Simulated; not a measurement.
**The hydrogen on a lattice site H_Br in Na3BrO (Pm-3m) at charge +1**

One charge state (+1) of a hydrogen on a lattice site in Na3BrO (Pm-3m), run in a cell of 60 host atoms with 1 Br taken out and 1 H put in.

Calculated with an electronic-structure code; plane-wave PAW DFT, PBEsol; relaxation and single points of a defect supercell at fixed charge in a uniform background.

### 1. The structure

The cell holds 60 atoms: 36 Na, 11 Br, 12 O and 1 H. Cell: a = 10.156 Å, b = 12.847 Å, c = 9.084 Å, α = 90.0°, β = 90.0°, γ = 108.4°. It derives from Na3BrO (space group Pm-3m). Nearest the centre at fractional (0.667, 0.667, 0.500): H57 at 0.00 Å, Na36 at 3.21 Å, Na51 at 3.21 Å, Na52 at 3.21 Å, Na32 at 3.21 Å, Na24 at 3.21 Å, Na33 at 3.21 Å, Na48 at 3.21 Å. The cell carries charge +1.

Known beforehand: the electronic dielectric constant, 3.26, and the static one, 9.40, from a response run on this crystal (DFPT, PBEsol) at that run's own cell.

The cell's shortest repeat is 9.1 Å.

The run is spin-polarised, with the moment locked to 1 μB.

### 2. Relaxation, PBEsol

Random displacements of about 0.05 Å break the site symmetry at the start, so that the relaxation can reach a distorted minimum if there is one. Forces are taken at one point at (¼, ¼, ¼). The cell holds 1 electron fewer than the neutral one, with a uniform background that keeps it neutral on the whole. The electron count is odd, so at least one spin is unpaired; this run locks the moment at 1 μB.

The input, qp1_M1.relax/input.yaml:

```yaml
crystal:
  lattice:
    - [9.08406599, 4.54203299, 0.0]
    - [-9.08406599, 9.08406599, 0.0]
    - [0.0, 0.0, 9.08406599]
  atoms:
    - { symbol: Na, position: [0.16666667, 0.16666667, 0.25] }
    - { symbol: Na, position: [0.5, 0.0, 0.25] }
    - { symbol: Na, position: [0.83333333, 0.33333333, 0.25] }
    - { symbol: Na, position: [0.16666667, 0.41666667, 0.25] }
    - { symbol: Na, position: [0.5, 0.25, 0.25] }
    - { symbol: Na, position: [0.83333333, 0.08333333, 0.25] }
    - { symbol: Na, position: [0.0, 0.25, 0.0] }
    - { symbol: Na, position: [0.33333333, 0.08333333, 0.0] }
    - { symbol: Na, position: [0.66666667, 0.41666667, 0.0] }
    - { symbol: Br, position: [0.0, 0.0, 0.0] }
    - { symbol: Br, position: [0.33333333, 0.33333333, 0.0] }
    - { symbol: Br, position: [0.66666667, 0.16666667, 0.0] }
    - { symbol: O, position: [0.0, 0.25, 0.25] }
    - { symbol: O, position: [0.33333333, 0.08333333, 0.25] }
    - { symbol: O, position: [0.66666667, 0.41666667, 0.25] }
    - { symbol: Na, position: [0.16666667, 0.16666667, 0.75] }
    - { symbol: Na, position: [0.5, 0.0, 0.75] }
    - { symbol: Na, position: [0.83333333, 0.33333333, 0.75] }
    - { symbol: Na, position: [0.16666667, 0.41666667, 0.75] }
    - { symbol: Na, position: [0.5, 0.25, 0.75] }
    - { symbol: Na, position: [0.83333333, 0.08333333, 0.75] }
    - { symbol: Na, position: [0.0, 0.25, 0.5] }
    - { symbol: Na, position: [0.33333333, 0.08333333, 0.5] }
    - { symbol: Na, position: [0.66666667, 0.41666667, 0.5] }
    - { symbol: Br, position: [0.0, 0.0, 0.5] }
    - { symbol: Br, position: [0.33333333, 0.33333333, 0.5] }
    - { symbol: Br, position: [0.66666667, 0.16666667, 0.5] }
    - { symbol: O, position: [0.0, 0.25, 0.75] }
    - { symbol: O, position: [0.33333333, 0.08333333, 0.75] }
    - { symbol: O, position: [0.66666667, 0.41666667, 0.75] }
    - { symbol: Na, position: [0.16666667, 0.66666667, 0.25] }
    - { symbol: Na, position: [0.5, 0.5, 0.25] }
    - { symbol: Na, position: [0.83333333, 0.83333333, 0.25] }
    - { symbol: Na, position: [0.16666667, 0.91666667, 0.25] }
    - { symbol: Na, position: [0.5, 0.75, 0.25] }
    - { symbol: Na, position: [0.83333333, 0.58333333, 0.25] }
    - { symbol: Na, position: [0.0, 0.75, 0.0] }
    - { symbol: Na, position: [0.33333333, 0.58333333, 0.0] }
    - { symbol: Na, position: [0.66666667, 0.91666667, 0.0] }
    - { symbol: Br, position: [0.0, 0.5, 0.0] }
    - { symbol: Br, position: [0.33333333, 0.83333333, 0.0] }
    - { symbol: Br, position: [0.66666667, 0.66666667, 0.0] }
    - { symbol: O, position: [0.0, 0.75, 0.25] }
    - { symbol: O, position: [0.33333333, 0.58333333, 0.25] }
    - { symbol: O, position: [0.66666667, 0.91666667, 0.25] }
    - { symbol: Na, position: [0.16666667, 0.66666667, 0.75] }
    - { symbol: Na, position: [0.5, 0.5, 0.75] }
    - { symbol: Na, position: [0.83333333, 0.83333333, 0.75] }
    - { symbol: Na, position: [0.16666667, 0.91666667, 0.75] }
    - { symbol: Na, position: [0.5, 0.75, 0.75] }
    - { symbol: Na, position: [0.83333333, 0.58333333, 0.75] }
    - { symbol: Na, position: [0.0, 0.75, 0.5] }
    - { symbol: Na, position: [0.33333333, 0.58333333, 0.5] }
    - { symbol: Na, position: [0.66666667, 0.91666667, 0.5] }
    - { symbol: Br, position: [0.0, 0.5, 0.5] }
    - { symbol: Br, position: [0.33333333, 0.83333333, 0.5] }
    - { symbol: H, position: [0.66666667, 0.66666667, 0.5] }
    - { symbol: O, position: [0.0, 0.75, 0.75] }
    - { symbol: O, position: [0.33333333, 0.58333333, 0.75] }
    - { symbol: O, position: [0.66666667, 0.91666667, 0.75] }
  host:
    repeats: [1, 2, 2]
    atoms:
      - { symbol: Na, position: [0.16666667, 0.33333333, 0.5] }
      - { symbol: Na, position: [0.5, 0.0, 0.5] }
      # ... 13 more atoms of the perfect host
total_charge: 1
basis:
  ecutwfc: 420
  xc_grid: 2
hamiltonian:
  xc: pbesol
kpoints:
  mp_grid: { grid: [1, 1, 1], shift: [0.25, 0.25, 0.25] }
magnetization:
  spin_polarized: true
  initial_magnetization: 1
  spin_locking: { lock_magnetization: hard }
scf:
  occupations: { method: fixed }
  max_iter: 60
output:
  forces: true
  charged_corrections:
    epsilon: 3.26
    static_epsilon: 9.4
    defect_position: [0.666667, 0.666667, 0.5]
relax:
  f_tol: 0.02
  max_steps: 80
  random_displacement: { amplitude: 0.05, seed: 7697 }
checkpoint:
  write: "../qp1_M1.relax.run"
  compress: false
  write_wavefunctions: true
  write_every: 100000
```

Launch:

```sh
$ dft run input.yaml --threads 4 --pin off --max-ram 7536MiB --backend cpu --events-out ev --progress --plain --runs-dir out
```

Numbers of over 12 decimals in the logs are rounded to 6 here.

Output:

```text
[... repeated set-up lines and file paths are left out, and long positions are rounded to six places ...]
Engine: dft, x86_64-unknown-linux-gnu
Pseudopotentials: kind: paw
Pseudopotential: Na, paw, valence charge 9, recommended cutoff 420 eV (normal), Na.paw
Pseudopotential: Br, paw, valence charge 7, recommended cutoff 420 eV (normal), Br.paw
Pseudopotential: O, paw, valence charge 6, recommended cutoff 420 eV (normal), O.paw
Pseudopotential: H, paw, valence charge 1, recommended cutoff 420 eV (normal), H.paw
Functional definition: PBEsol
  exchange = pbesol_x
  correlation = pbesol_c
Crystal: 60 atoms, lattice volume = 1124.429 Å³
Basis set: ecut = 420 eV, 22007 PW (Γ), exchange–correlation on 144×180×128 points (8 copies of the dense FFT grid, shifted against one another)
Bands: 297, of which v1, the nominal top of the filled ones, is band 237 counted from 1 (236 counted from 0)
Symmetry: 1 space group operations
k-points: 1
Non-local potential: Na, projectors of the file, l = 0: 3, l = 1: 2, l = 2: 1
Non-local potential: Br, projectors of the file, l = 0: 2, l = 1: 2, l = 2: 2
Non-local potential: O, projectors of the file, l = 0: 2, l = 1: 2, l = 2: 1
Non-local potential: H, projectors of the file, l = 0: 2, l = 1: 1
PAW form: soft (Blöchl's): semilocal exchange-correlation on the pseudo side does not see the compensation charge
PAW frozen core: Na, regenerated for the run's functional, and the local potential with it (the file was generated under x = pbe(κ = 0.804, μ = 0.219515), c = pbe(β = 0.066725))
PAW frozen core: Br, regenerated for the run's functional, and the local potential with it (the file was generated under x = pbe(κ = 0.804, μ = 0.219515), c = pbe(β = 0.066725))
PAW frozen core: O, regenerated for the run's functional, and the local potential with it (the file was generated under x = pbe(κ = 0.804, μ = 0.219515), c = pbe(β = 0.066725))
PAW one-centre angular grid: Na, 110 points (default); XC on 64 Gauss nodes
PAW one-centre angular grid: Br, 110 points (default); XC on 64 Gauss nodes
PAW one-centre angular grid: O, 110 points (default); XC on 64 Gauss nodes
PAW one-centre angular grid: H, 110 points (default); XC on 64 Gauss nodes
Starting moments: Σ|m| = 1 μB on 60 of 60 sites
Initial wavefunctions: pseudopotential atomic-orbital guess
Functional: x = pbesol(κ = 0.804, μ = 0.123457), c = pbesol(β = 0.046)
SCF iter   1: F=—  HF=-90061.643555 eV  |F-HF|=—  |Δ(HF+E_count)|=         —  Δρ=3.94e-2 (↑3.65e-2 ↓3.94e-2)  dr2=7.60e1  dr2_m=7.71e-2  M=1.000 μB ∫|m|=1.050 μB  β_m=0.30  ethr=3.10e-3  ⟨swp⟩=5.0  Hψ=1990  notcnv=0  defer=114
preconditioner: auto → Resta (q_TF=auto, 2.362 Å⁻¹)  ε∞=3.6  [insulator: Δε(μ)=0.093 eV  Ē_g=8.796 eV  n_scr=252 (ndim 8)  ℏωp=14.1 eV  f_vac=0.000  ε∞_Penn≈3.6]
spin=Collinear: Resta preconditioning applied to the charge; magnetization (m = ρ↑ − ρ↓) channel mixes plain (no charge-response kernel on spin).
SCF iter   2: F=—  HF=-90042.972666 eV  |F-HF|=—  |Δ(HF+E_count)|=    1.87e1  Δρ=2.32e-2 (↑2.10e-2 ↓2.32e-2)  dr2=3.05e1  dr2_m=5.71e-2  M=1.000 μB ∫|m|=1.052 μB  β_m=0.51  ethr=3.10e-3  ⟨swp⟩=2.0  Hψ=1034  notcnv=0  defer=114
SCF iter   3: F=—  HF=-90031.759917 eV  |F-HF|=—  |Δ(HF+E_count)|=    1.12e1  Δρ=1.39e-2 (↑7.47e-3 ↓1.39e-2)  dr2=6.44e0  dr2_m=2.25e-1  M=1.000 μB ∫|m|=1.148 μB  β_m=0.53  ethr=3.10e-3  ⟨swp⟩=3.0  Hψ=1048  notcnv=0  defer=115
SCF iter   4: F=—  HF=-90031.218737 eV  |F-HF|=—  |Δ(HF+E_count)|=   5.41e-1  Δρ=1.09e-2 (↑5.67e-3 ↓1.09e-2)  dr2=4.16e0  dr2_m=1.51e-1  M=1.000 μB ∫|m|=1.193 μB  β_m=0.53  ethr=1.36e-3  ⟨swp⟩=2.0  Hψ=822  notcnv=0  defer=116
SCF iter   5: F=—  HF=-90030.540595 eV  |F-HF|=—  |Δ(HF+E_count)|=   6.78e-1  Δρ=7.07e-3 (↑2.78e-3 ↓7.07e-3)  dr2=1.51e0  dr2_m=1.06e-1  M=1.000 μB ∫|m|=1.165 μB  β_m=0.60  ethr=8.80e-4  ⟨swp⟩=2.0  Hψ=671  notcnv=0  defer=117
SCF iter   6: F=—  HF=-90030.679144 eV  |F-HF|=—  |Δ(HF+E_count)|=   1.39e-1  Δρ=1.16e-2 (↑3.31e-3 ↓1.16e-2)  dr2=3.16e0  dr2_m=2.38e-1  M=1.000 μB ∫|m|=1.204 μB  β_m=0.44  ethr=3.18e-4  ⟨swp⟩=2.0  Hψ=821  notcnv=0  defer=117
SCF iter   7: F=—  HF=-90030.501204 eV  |F-HF|=—  |Δ(HF+E_count)|=   1.78e-1  Δρ=1.02e-2 (↑1.44e-3 ↓1.02e-2)  dr2=2.36e0  dr2_m=2.38e-1  M=1.000 μB ∫|m|=1.235 μB  β_m=0.40  ethr=3.18e-4  ⟨swp⟩=2.0  Hψ=671  notcnv=0  defer=117
SCF iter   8: F=—  HF=-90030.453937 eV  |F-HF|=—  |Δ(HF+E_count)|=   4.73e-2  Δρ=5.98e-3 (↑1.30e-3 ↓5.98e-3)  dr2=7.23e-1  dr2_m=8.49e-2  M=1.000 μB ∫|m|=1.190 μB  β_m=0.36  ethr=3.18e-4  ⟨swp⟩=1.0  Hψ=632  notcnv=0  defer=115
SCF iter   9: F=—  HF=-90030.428420 eV  |F-HF|=—  |Δ(HF+E_count)|=   2.55e-2  Δρ=7.74e-3 (↑1.21e-3 ↓7.74e-3)  dr2=1.49e0  dr2_m=1.36e-1  M=1.000 μB ∫|m|=1.222 μB  β_m=0.38  ethr=1.53e-4  ⟨swp⟩=2.0  Hψ=522  notcnv=0  defer=117
SCF iter  10: F=—  HF=-90030.424767 eV  |F-HF|=—  |Δ(HF+E_count)|=   3.65e-3  Δρ=3.60e-3 (↑1.02e-3 ↓3.60e-3)  dr2=3.07e-1  dr2_m=3.39e-2  M=1.000 μB ∫|m|=1.180 μB  β_m=0.36  ethr=1.53e-4  ⟨swp⟩=2.0  Hψ=553  notcnv=0  defer=117
SCF iter  11: F=—  HF=-90030.421348 eV  |F-HF|=—  |Δ(HF+E_count)|=   3.42e-3  Δρ=3.56e-3 (↑6.83e-4 ↓3.56e-3)  dr2=2.83e-1  dr2_m=3.13e-2  M=1.000 μB ∫|m|=1.181 μB  β_m=0.33  ethr=6.49e-5  ⟨swp⟩=2.0  Hψ=578  notcnv=0  defer=117
SCF iter  12: F=—  HF=-90030.417588 eV  |F-HF|=—  |Δ(HF+E_count)|=   3.76e-3  Δρ=2.88e-3 (↑3.69e-4 ↓2.88e-3)  dr2=2.06e-1  dr2_m=2.10e-2  M=1.000 μB ∫|m|=1.181 μB  β_m=0.34  ethr=5.99e-5  ⟨swp⟩=2.0  Hψ=507  notcnv=0  defer=117
SCF iter  13: F=—  HF=-90030.411207 eV  |F-HF|=—  |Δ(HF+E_count)|=   6.38e-3  Δρ=2.35e-3 (↑2.86e-4 ↓2.35e-3)  dr2=1.23e-1  dr2_m=1.47e-2  M=1.000 μB ∫|m|=1.176 μB  β_m=0.34  ethr=4.36e-5  ⟨swp⟩=1.0  Hψ=482  notcnv=0  defer=116
SCF iter  14: F=—  HF=-90030.408067 eV  |F-HF|=—  |Δ(HF+E_count)|=   3.14e-3  Δρ=1.45e-3 (↑2.19e-4 ↓1.45e-3)  dr2=3.82e-2  dr2_m=5.61e-3  M=1.000 μB ∫|m|=1.168 μB  β_m=0.35  ethr=2.61e-5  ⟨swp⟩=1.5  Hψ=483  notcnv=0  defer=116
SCF iter  15: F=—  HF=-90030.407402 eV  |F-HF|=—  |Δ(HF+E_count)|=   6.64e-4  Δρ=1.30e-3 (↑1.90e-4 ↓1.30e-3)  dr2=2.45e-2  dr2_m=4.47e-3  M=1.000 μB ∫|m|=1.168 μB  β_m=0.42  ethr=8.08e-6  ⟨swp⟩=2.0  Hψ=533  notcnv=0  defer=117
SCF iter  16: F=—  HF=-90030.409313 eV  |F-HF|=—  |Δ(HF+E_count)|=   1.91e-3  Δρ=1.44e-3 (↑2.95e-4 ↓1.44e-3)  dr2=4.76e-2  dr2_m=4.49e-3  M=1.000 μB ∫|m|=1.170 μB  β_m=0.38  ethr=5.19e-6  ⟨swp⟩=2.0  Hψ=595  notcnv=0  defer=117
SCF iter  17: F=—  HF=-90030.410413 eV  |F-HF|=—  |Δ(HF+E_count)|=   1.10e-3  Δρ=1.82e-3 (↑3.44e-4 ↓1.82e-3)  dr2=6.84e-2  dr2_m=7.13e-3  M=1.000 μB ∫|m|=1.172 μB  β_m=0.31  ethr=5.19e-6  ⟨swp⟩=2.0  Hψ=735  notcnv=0  defer=117
[...]
relax step   7: F+E_penalty+E_count = -90030.65546662 eV  Δ(F+E_penalty+E_count) = -1.251e-2 eV  max|allowed force component| = 5.201e-2 eV/Å  Δτ_max = 0.1975 Å  (22 SCF iters, dr2 threshold 2.48e-6 eV, accepted)
relax step   8: F+E_penalty+E_count = -90030.67068396 eV  Δ(F+E_penalty+E_count) = -1.522e-2 eV  max|allowed force component| = 1.897e-2 eV/Å  Δτ_max = 0.1970 Å  (22 SCF iters, dr2 threshold 2.71e-6 eV, accepted)
relax step   9: F+E_penalty+E_count = -90030.67068403 eV  Δ(F+E_penalty+E_count) = -6.096e-8 eV  max|allowed force component| = 1.895e-2 eV/Å  Δτ_max = 0.0000 Å  (5 SCF iters, accepted)
relax step  10: F+E_penalty+E_count = -90030.67042528 eV  Δ(F+E_penalty+E_count) = +2.587e-4 eV  max|allowed force component| = 5.120e-2 eV/Å  Δτ_max = 0.0825 Å  (23 SCF iters, rejected (line search))
relax step  11: F+E_penalty+E_count = -90030.67385078 eV  Δ(F+E_penalty+E_count) = -3.167e-3 eV  max|allowed force component| = 1.319e-2 eV/Å  Δτ_max = 0.0401 Å  (20 SCF iters, accepted)
relax step  12: F+E_penalty+E_count = -90030.67550395 eV  Δ(F+E_penalty+E_count) = -1.653e-3 eV  max|allowed force component| = 1.793e-2 eV/Å  Δτ_max = 0.0966 Å  (21 SCF iters, accepted)
relax step  13: F+E_penalty+E_count = -90030.67723093 eV  Δ(F+E_penalty+E_count) = -1.727e-3 eV  max|allowed force component| = 2.017e-2 eV/Å  Δτ_max = 0.0948 Å  (19 SCF iters, accepted)
relax step  14: F+E_penalty+E_count = -90030.67853328 eV  Δ(F+E_penalty+E_count) = -1.302e-3 eV  max|allowed force component| = 2.731e-2 eV/Å  Δτ_max = 0.1823 Å  (23 SCF iters, dr2 threshold 4.07e-7 eV, accepted)
relax step  15: F+E_penalty+E_count = -90030.68061094 eV  Δ(F+E_penalty+E_count) = -2.078e-3 eV  max|allowed force component| = 1.275e-2 eV/Å  Δτ_max = 0.0594 Å  (16 SCF iters, dr2 threshold 7.46e-7 eV, accepted)
iter 1 solved again at ethr=3.63e-12 eV; its pass at ethr=3.10e-3 eV (dr2=1.72e-8 eV) is discarded
SCF iter   1: F=—  HF=-90030.680611 eV  |F-HF|=—  |Δ(HF+E_count)|=         —  Δρ=9.67e-7 (↑3.79e-7 ↓9.67e-7)  dr2=1.76e-8  dr2_m=2.57e-9  M=1.000 μB ∫|m|=1.155 μB  β_m=0.30  ethr=3.63e-12  ⟨swp⟩=1.0  Hψ=1434  notcnv=0  defer=113
SCF iter   2: F=—  HF=-90030.680611 eV  |F-HF|=—  |Δ(HF+E_count)|=   5.20e-9  Δρ=2.76e-6 (↑3.69e-7 ↓2.76e-6)  dr2=1.86e-7  dr2_m=1.75e-8  M=1.000 μB ∫|m|=1.155 μB  β_m=0.20  ethr=3.63e-12  ⟨swp⟩=2.0  Hψ=787  notcnv=0  recentre
iter 3 did not close the SCF: its close was put off for a magnetic moment that had not settled (scf_convergence_deferred on its scf_iter line)
SCF iter   3: F=-90030.680611 eV  HF=-90030.680611 eV  |F-HF|=1.31e-8  |Δ(HF+E_count)|=   4.73e-9  Δρ=9.60e-7 (↑2.74e-7 ↓9.60e-7)  dr2=1.91e-8  dr2_m=2.57e-9  M=1.000 μB ∫|m|=1.155 μB  β_m=0.18  ethr=3.63e-12  ⟨swp⟩=1.0  Hψ=1191  notcnv=0
SCF iter   4: F=-90030.680611 eV  HF=-90030.680611 eV  |F-HF|=7.71e-10  |Δ(HF+E_count)|=  3.06e-10  Δρ=3.05e-7 (↑2.16e-7 ↓3.05e-7)  dr2=1.29e-9  dr2_m=3.92e-10  M=1.000 μB ∫|m|=1.155 μB  ethr=3.63e-12  ⟨swp⟩=1.0  Hψ=1084  notcnv=0
SCF 16 converged in 4 iterations: F = -90030.680611 eV  dr2 = 1.29e-9
relax step  16: F+E_penalty+E_count = -90030.68061095 eV  Δ(F+E_penalty+E_count) = -1.187e-8 eV  max|allowed force component| = 1.273e-2 eV/Å  Δτ_max = 0.0000 Å  (4 SCF iters, accepted)
NSCF: frozen V_eff on 1 k-points
the band table was solved once a step of the walk had ended and its energy, with any forces and stress, was formed, with the checks that follow a solve (2473 applications of the Hamiltonian). They found nothing against the state; [...]
SCF converged after 4 iterations
Magnetization: 1.0000 μB (237.0000 up, 236.0000 down)
Absolute magnetization: 1.1567 μB (∫|ρ↑−ρ↓|, with the PAW one-centre terms)
Spin contamination: 0.0042 ħ² per cell (⟨S²⟩ above its minimum at these occupations)
Per-site moments (μB) at R_I (Å): [(-0.00010807, 0.934412), (-1.238675625897278e-5, 0.935937), (0.000206486, 0.933377), [... 57 left out ...]
Free energy (F): -90030.680611 eV
Harris-Foulkes:  -90030.680611 eV  (|F-HF|=7.71e-10)
Internal energy: -90030.680611 eV  (E = F + TS)
E sigma→0 (E₀):  -90030.680611 eV
Fermi energy:    3.215800 (↑ 3.181013, ↓ 3.215800) eV
--- Per-component energies (eV) ---
  E_band       = -7673.862524
  E_kinetic    = 7931.070796
  E_local      = -54376.701948  (includes V_loc(G=0)·N_el)
  E_nonlocal   = 5534.342924
  E_hartree    = 19633.264915
  E_xc         = -5157.363142
  E_vxc        = -4083.392712  (∫ρ·V_xc dr)
  E_paw        = -35174.429447  (= ΣΔE_a)
  E_vpaw       = -1945.739399  (= ΣTr[D̂ρ^β])
  E_aug_tail   = 0.027370  (compensation charges beyond the density's cutoff)
  E_ewald      = -28424.299483
  E_core_change = 3.407404  (= ΣΔE_core)
  E_smearing   = -0.000000  (= −TS)
  E_closure    = -0.000000  (closes the sum)
  E_deformation_potential = 11.192687  (in the stress; not in F)
  Σ components = -90030.680611   (vs F -90030.680611, Δ=0.00e0)
--- Forces (eV/Å), atoms counted from 1 ---
  atom   1  Na     0.00121815     0.00282332    -0.00322208
  atom   2  Na     0.00134262    -0.00060210     0.00163847
  [... 21 atoms left out ...]
  atom  24  Na     0.00772082    -0.01272800     0.00251176
  [... 7 atoms left out ...]
  atom  32  Na     0.00363945     0.00287782     0.01030155
  atom  33  Na     0.00251769     0.00154011    -0.00559567
  [... 2 atoms left out ...]
  atom  36  Na    -0.00850477    -0.00582429     0.00946441
  [... 10 atoms left out ...]
  atom  47  Na     0.00243919     0.00208290    -0.00694729
  atom  48  Na     0.00096663    -0.00163468     0.00205130
  [... 2 atoms left out ...]
  atom  51  Na    -0.00156422    -0.00315549    -0.00129335
  atom  52  Na     0.00354848    -0.00074342     0.00110589
  [... 1 atom left out ...]
  atom  54  Na    -0.00021738    -0.00486034     0.00217219
  [... 2 atoms left out ...]
  atom  57  H     -0.00494735     0.00668294    -0.00796642
  [... 3 atoms left out ...]
  max |Σ_I F_I| component: 3.06e-4 eV/Å
--- Charged-cell corrections in eV (Makov–Payne, q = +1.000 e, ε = 9.400) ---
  F (periodic)     = -90030.680611  (uncorrected; the corrections below are reported, never added to it)
  E_corr1          = +0.204511  (monopole, q²α_M/2εL)
  F Makov-Payne    = -90030.476100  (F + E_corr1; no measured alignment; for a localised charge, not one spread in a band: unchecked)
  no potential alignment in this run, which stands beside a crystal: run the host's input off dft write-host-input, and read the two finished runs by dft place-levels (neither reads a slab, a wire or a sheet, whose cell leaves a vacuum)
--- Band table (eV) ---
  k-point 0 ↑: bands = ["-46.6699", "-46.6679", "-46.6676", "-46.6625", [... 289 left out ...] "11.0029", "11.0611", "11.0865", "11.1045"]
  k-point 0 ↓: bands = ["-46.6697", "-46.6676", "-46.6673", "-46.6620", [... 289 left out ...] "11.0126", "11.0635", "11.0962", "11.1111"]
--- Relaxed structure (16 steps of the walk, 15 accepted, 0 SCFs on fresh bases) ---
  F+E_penalty+E_count = -90030.68061095 eV   max|allowed force component| = 1.273e-2 eV/Å
  atoms:
    - { symbol: Na, position: [0.166421, 0.166324, 0.252313] }
    - { symbol: Na, position: [0.497380, -0.002007, 0.251924] }
    [... 21 atoms left out ...]
    - { symbol: Na, position: [0.667075, 0.418425, 0.501589] }
    [... 7 atoms left out ...]
    - { symbol: Na, position: [0.504423, 0.503618, 0.251644] }
    - { symbol: Na, position: [0.827940, 0.827779, 0.254940] }
    [... 2 atoms left out ...]
    - { symbol: Na, position: [0.830877, 0.584480, 0.250221] }
    [... 10 atoms left out ...]
    - { symbol: Na, position: [0.495097, 0.495368, 0.759750] }
    - { symbol: Na, position: [0.837473, 0.837818, 0.757434] }
    [... 2 atoms left out ...]
    - { symbol: Na, position: [0.837208, 0.581366, 0.758560] }
    - { symbol: Na, position: [0.002007, 0.749955, 0.501782] }
    [... 1 atom left out ...]
    - { symbol: Na, position: [0.666778, 0.921967, 0.502735] }
    [... 2 atoms left out ...]
    - { symbol: H, position: [0.673867, 0.658798, 0.405450] }
    [... 3 atoms left out ...]
```

The job ended after 9.4 min (4 threads of Intel Xeon 6975P-C (Granite Rapids), shared host; peak memory 3.6 GiB).

Step by step:

```tsv
step	energy less that of the first step (eV)	largest force component (eV/Å)
1	0.0000	0.3915
2	-0.1473	0.2556
3	-0.2158	0.0721
4	-0.2230	0.0234
5	-0.2259	0.0307
6	-0.2351	0.0498
7	-0.2476	0.0520
8	-0.2628	0.0190
9	-0.2628	0.0189
10	-0.2625	0.0512
11	-0.2660	0.0132
12	-0.2676	0.0179
13	-0.2693	0.0202
14	-0.2706	0.0273
15	-0.2727	0.0127
16	-0.2727	0.0127
```

Relaxation step 10 was tried and not accepted.

The atoms that moved most (Å, from the sites as typed, ahead of the random displacement, the mean shift of all atoms taken out):

```tsv
atom	dx	dy	dz	length
H57	0.134	-0.035	-0.866	0.877
Na47	-0.005	-0.060	0.081	0.101
Na50	-0.063	-0.002	0.069	0.094
Na48	-0.006	0.064	0.060	0.088
Na51	0.050	0.004	0.070	0.087
Na33	-0.001	-0.071	0.038	0.080
Na54	-0.050	0.053	0.018	0.075
Na35	0.060	-0.004	0.034	0.069
```

The largest force component ends at 0.0127 eV/Å, within the tolerance of 0.02 eV/Å. The energy fell by 0.27 eV, counted from the randomly displaced start.

Neighbours of H57 at the end:

```tsv
atom	distance (Å)
Na36	2.531
Na32	2.592
Na33	2.623
Na35	2.717
Na24	3.189
Na52	3.283
O15	3.394
O43	3.437
Na53	3.446
```

(Part 1 of 2 ends here.)

[Logs are printed without paths, hosts, clocks, repeated set-up lines and the standing remarks that a program may print on its own settings, such as how far it seeks lower states.]

[Hosts, paths, dates, database ids (printed as entryN), source tags and the programs' standing remarks are cut or masked in the printed files.]

[A defect's name tells the site on which it was built; relaxed atoms can leave that site.]

[For some hosts the program warned that the k-mesh of the response run may be too coarse for force constants and the static dielectric constant; such warnings are not shown here.]
